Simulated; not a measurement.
Entries from a set of simulations; values are calculated unless marked as measured.

```xyz
10
Lattice="-4.161 4.161 3.789 4.161 -4.161 3.789 4.161 4.161 -3.789" Properties=species:S:1:pos:R:3 pbc="T T T" subject="Lattice dynamics of PaCl4 (I4_1/amd)" method="DFT PBEsol, scalar-relativistic, plane waves, PAW" program="unnamed code" settings_of_one_run="cutoff 420 eV, 6×6×6 k-mesh, 2×2×2 q-mesh, Gaussian occupations, smearing width 0.15 eV, collinear spin, PAW set soft 2, starting moments 0.97 0.97 0 0 0 0 0 0 0 0 μB" cost="6 runs, 2.3 min in all on 1 × NVIDIA H100 80GB HBM3 with 6 threads of AMD EPYC 7R13 (Zen 3), shared host (the runs of this entry)" notes="In doubt: warnings of the run leave room for a lower electronic state (in some of the runs), so energies may not be the lowest and differences between runs may mislead. The run is spin-polarised, with a total moment of 2.00 μB a cell (absolute 2.24). The program’s warnings: band overlap at count, given moment on shells and metallic iterate. The ferromagnetic order comes from parallel starting moments and need not be the ground state. The volume was held at that of the database entry and not relaxed, so the modes belong to a cell under -0.59 GPa at this level. With no gap, or one that is small against the smearing, the frequencies hang on the k mesh and the smearing, most of all near Kohn anomalies. A semilocal functional can close a gap that the real compound would have, so the metallic treatment may be an artefact of the level. Spin-orbit coupling is left out, which can matter for the heavy elements here. These are harmonic frequencies at zero temperature: anharmonic shifts, linewidths and thermal expansion are left out." space_group_after_relaxation_within_0p01_a="I4_1/amd" volume_per_atom="26.2 Å³" electronic_character="no gap on this mesh" highest_optical_mode_at_the_zone_centre_no_lo_to_term="293 cm⁻¹" lowest_optical_zone_centre_mode="32.6 cm⁻¹" lowest_mode_on_the_q_mesh_acoustic_modes_at_gamma_apart="28.6 cm⁻¹" highest_frequency_on_the_path_or_at_a_solved_wavevector="293 cm⁻¹" zero_point_energy_per_atom="27.1 meV" heat_capacity_at_300_k="23.7 J/(mol atoms K)" vibrational_entropy_at_300_k="39.3 J/(mol atoms K)" debye_temperature_second_moment="311 K" imaginary_modes_on_the_2x2x2_q_mesh="none" net_magnetic_moment_of_the_cell_as_run="2.00 μB"
Pa    0.000    0.000    0.000
Pa    0.000    4.161    1.895
Cl    4.161   -1.549    3.263
Cl    1.549    0.000    5.158
Cl    4.161    1.549    3.263
Cl    2.613    4.161    1.369
Cl    0.000    1.549    2.421
Cl    5.710    0.000    0.526
Cl    4.161    2.613   -1.369
Cl    2.613    0.000    0.526
```

[Logs are printed without paths, hosts, clocks, repeated set-up lines and the standing remarks that a program may print on its own settings, such as how far it seeks lower states.]

[Hosts, paths, dates, database ids (printed as entryN), source tags and the programs' standing remarks are cut or masked in the printed files.]
